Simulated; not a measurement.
# Charge state +1 of Ru_Al in AlN (F-43m), part 2 of 2

Aim: the structure, spin and electronic states of Ru_Al in AlN (F-43m) with charge +1. The model is a cell of 54 host atoms with 1 Al taken out and 1 Ru put in.

Plane-wave PAW DFT, r2SCAN; relaxation and single points of a defect supercell at fixed charge in a uniform background.

So far: Starting point; Relaxation, r2SCAN.

## (3) Single point

Level of this step: plane-wave PAW DFT, r2SCAN; single point of a charged defect supercell on the structure relaxed with r2SCAN; PAW set soft_1.

The relaxed structure is kept and the sampling changed to a 2×2×2 shifted mesh. This run also reports how far each state near the gap is spread.

The sampling is now a 2×2×2 shifted mesh.

qp1.point/input.yaml reads:

```yaml
crystal:
  checkpoint: "../qp1.relax.run"
  host: checkpoint
total_charge: 1
basis:
  ecutwfc: 500
  xc_grid: 2
hamiltonian:
  xc: r2scan
  pseudopotentials: { kind: paw, paw: { folder: soft_1 } }
kpoints:
  mp_grid: { grid: [2, 2, 2], shift: [0.5, 0.5, 0.5] }
scf:
  occupations: { method: fermi_dirac, width: 0.01 }
  max_iter: 100
output:
  forces: true
  eigenvalues: true
  charged_corrections:
    epsilon: 4.64
    static_epsilon: 8.51
    defect_position: [0.333333, 0.666667, 0.666667]
  eigenstates: { localisation: true }
  populations: true
checkpoint:
  read: "../qp1.relax.run"
  write: "../qp1.point.run"
  compress: false
  write_wavefunctions: false
  write_every: 100000
```

Launch:

```console
$ dft run input.yaml --threads 4 --pin off --max-ram 7536MiB --backend cpu --events-out ev --progress --plain --runs-dir out
```

Numbers of over 12 decimals in the logs are rounded to 6 here.

What it wrote:

```text
[...]
crystal.checkpoint: the structure is that of <dir>, a `relax` run, at its step 7: its result, under r2scan at a charge of 1 e; 54 atoms read, 0 with a starting moment; crystal.structure_sha256 for this input is
[...]
Crystal: 54 atoms, lattice volume = 563.102 Å³
Basis set: ecut = 500 eV, 14331 PW (Γ), exchange–correlation on 144×144×144 points (8 copies of the dense FFT grid, shifted against one another)
Bands: 168, of which v1, the nominal top of the filled ones, is band 114 counted from 1 (113 counted from 0)
Symmetry: 1 space group operations
[...]
k-points: 4 of 8 (time reversal used)
[...]
Stability of the state it starts from, as read at its close in the unpolarized treatment: not read negative (Ritz values of 1 − χ₀K, real part plus size of imaginary part, from 0.96 to 1.2, by its mixing steps under no symmetry)
[...]
SCF iter   8: F=-30421.050208 eV  HF=-30421.050208 eV  |F-HF|=1.79e-9  |Δ(HF+E_count)|=   8.75e-9  Δρ=1.99e-6  dr2=1.89e-8  dr2_τ=2.70e-9  ethr=4.39e-11  ⟨swp⟩=9.2  Hψ=2627  notcnv=0
SCF 1 converged in 8 iterations: F = -30421.050208 eV  dr2 = 1.89e-8
[...]
SCF converged after 8 iterations
Free energy (F): -30421.050208 eV
[...]
Internal energy: -30421.050208 eV  (E = F + TS)
E sigma→0 (E₀):  -30421.050208 eV
Fermi energy:    9.225156 eV
[...]
--- Forces (eV/Å), atoms counted from 1 ---
  atom   1  Al     0.04339048     0.04211016     0.04262493
  atom   2  N     -0.04716401    -0.04395139    -0.04315287
  [... 15 atoms left out ...]
  atom  18  N     -0.08912465     0.01613345     0.01678795
  [... 4 atoms left out ...]
  atom  23  Al     0.03680124     0.01393495     0.03567783
  [... 6 atoms left out ...]
  atom  30  N      0.01609506    -0.09133400     0.01577262
  atom  31  Al     0.03635583     0.03402606     0.01432907
  [... 2 atoms left out ...]
  atom  34  N      0.01748511     0.01647383    -0.09134968
  atom  35  Ru     0.05921507     0.06009079     0.06222999
  atom  36  N     -0.05330035    -0.05568716    -0.05409808
  [... 10 atoms left out ...]
  atom  47  Al     0.02009569     0.04866865    -0.04823678
  [... 3 atoms left out ...]
  atom  51  Al     0.02186789    -0.04857703     0.04824339
  [... 1 atom left out ...]
  atom  53  Al     0.01186567     0.03506661     0.03584084
  [... 1 atom left out ...]
  max |Σ_I F_I| component: 2.45e-2 eV/Å
--- Charged-cell corrections in eV (Makov–Payne, q = +1.000 e, ε = 4.640 of the electrons, 8.510 with the ions) ---
[...]
E_corr1          = +0.542727  (monopole, q²α_M/2εL)
  F Makov-Payne    = n/a  (the rows are of the electrons' constant alone; dft place-levels tells what screens the charge)
[...]
--- Band table (eV) ---
[...]
[... further k-points left out ...]
--- Löwdin populations: 54 sites ---
  site symbol       q [e]
     0     Al      1.8759
     1      N      6.0398
  [... 15 atoms left out ...]
    17      N      5.8528
  [... 4 atoms left out ...]
    22     Al      1.8932
  [... 6 atoms left out ...]
    29      N      5.8529
    30     Al      1.8932
  [... 2 atoms left out ...]
    33      N      5.8529
    34     Ru     14.9597
    35      N      5.8596
  [... 10 atoms left out ...]
    46     Al      1.8943
  [... 3 atoms left out ...]
    50     Al      1.8944
  [... 1 atom left out ...]
    52     Al      1.8932
  [... 1 atom left out ...]
  spilling = 0.007425 (of n_electrons = 228.000000)
```

The job ended after 47 s (4 threads of Arm Neoverse V1, shared host; peak memory 2.6 GiB; 3 min of CPU time).

The column dr2 measures how far the density is from self-consistency, as an energy; F and HF (Harris–Foulkes) agree once it is small.

Under r2SCAN at a 2×2×2 shifted mesh the largest force component on this structure is 0.09 eV/Å.

States next to the filling edge at the first k-point, on the run's own zero (eigenstates.tsv). The participation number counts the atoms that a state is spread over, of 54; bands count from 0.

```tsv
spin	band	energy (eV)	occupation	participation	largest share on	share
both	108	6.721	2.00	30.7	N38	0.06
both	109	6.721	2.00	30.7	N38	0.06
both	110	6.957	2.00	25.8	N2	0.07
both	111	6.957	2.00	25.8	N40	0.07
both	112	8.468	2.00	2.9	Ru35	0.57
both	113	8.468	2.00	2.9	Ru35	0.57
both	114	10.091	0.00	4.2	Ru35	0.45
both	115	10.251	0.00	4.3	Ru35	0.44
both	116	10.251	0.00	4.3	Ru35	0.44
both	117	12.266	0.00	48.7	Ru35	0.04
both	118	12.351	0.00	50.4	N10	0.03
```

Under r2SCAN at the first k-point of a 2×2×2 shifted mesh, the highest filled state is spread over 3 of 54 atoms, and the lowest empty one, 1.62 eV above it, is spread over 4 of 54 atoms.

Valence electrons by atom (Löwdin), nearest atoms first, with the excess over far atoms of the same element, which can also hold differences between inequivalent host sites (the log counts sites from 0):

```tsv
atom	distance from the centre (Å)	electrons	excess
Ru35	0.03	14.960	-
N36	1.95	5.860	-0.180
N34	1.96	5.853	-0.186
N30	1.96	5.853	-0.186
N18	1.97	5.853	-0.187
Al53	3.12	1.893	0.017
Al23	3.12	1.893	0.017
Al31	3.12	1.893	0.017
```

From the caveats of place-levels on the r2SCAN run of this state at a 2×2×2 shifted mesh, each cut to its opening words:

- charge +1: its alignment with the host at atomic sites is doubtful: the mean over the far sites moves by -0.0668 eV from their farther parts to their nearer, more than [...]

## (4) Summary of results

```yaml
charge: +1
total_moment: none, the run has no spin polarisation
energy_gained_in_the_first_finished_relaxation_of_this_state_as_set_up: 1.95 eV, from the randomly displaced start
largest_displacement_from_the_ideal_sites: 0.07 Å
neighbours_of_ru35: N 1.96, N 1.96, N 1.96, N 1.97, Al 3.11, Al 3.11, Al 3.11, Al 3.13, Al 3.13, Al 3.13, Al 3.13, Al 3.13, Al 3.13, Al 3.14 Å
correction_by_place_levels_image_charge_and_alignment_r2scan: 0.63 eV
move_of_ru35_off_its_site: 0.03 Å
highest_filled_state_at_the_first_k_point: spread over 3 of 54 atoms
lowest_empty_state_at_the_first_k_point: 1.62 eV above it, spread over 4 of 54 atoms
```

At charge +1 the cell relaxes by 1.95 eV from its start (a figure that depends in part on that start) in its first finished relaxation; after the last one (r2SCAN) atoms stand up to 0.07 Å from the ideal sites; at the first k-point the highest filled state is spread over 3 of 54 atoms and the lowest empty one lies 1.62 eV above it. place-levels (r2SCAN) holds charge +1 at 0 μB (lowest), 2 μB (0.84 eV over the lowest) and 4 μB (1.13 eV over the lowest), and puts (+2/+1) at 0.62 eV and (+1/0) at 2.48 eV above the valence top, with a gap of 3.92 eV. The energy fell by 1.955 eV from the randomly displaced start; against the sites as typed, N34 ends farthest off, by 0.07 Å, once the mean shift is taken out. Against a neutral run at the same places, place-levels reads the difference in charge as narrow (1.11 Å where it is widest against the cell, wide from 1.31 Å); the carrier so read can be that of either run. Keep in mind: r2SCAN makes the gap too small and tends to spread out bound carriers; spin–orbit coupling, which can matter with heavy atoms, is left out.

[Logs are printed without paths, hosts, clocks, repeated set-up lines and the standing remarks that a program may print on its own settings, such as how far it seeks lower states.]

[Hosts, paths, dates, database ids (printed as entryN), source tags and the programs' standing remarks are cut or masked in the printed files.]

[A defect's name tells the site on which it was built; relaxed atoms can leave that site.]

[For some hosts the program warned that the k-mesh of the response run may be too coarse for force constants and the static dielectric constant; such warnings are not shown here.]
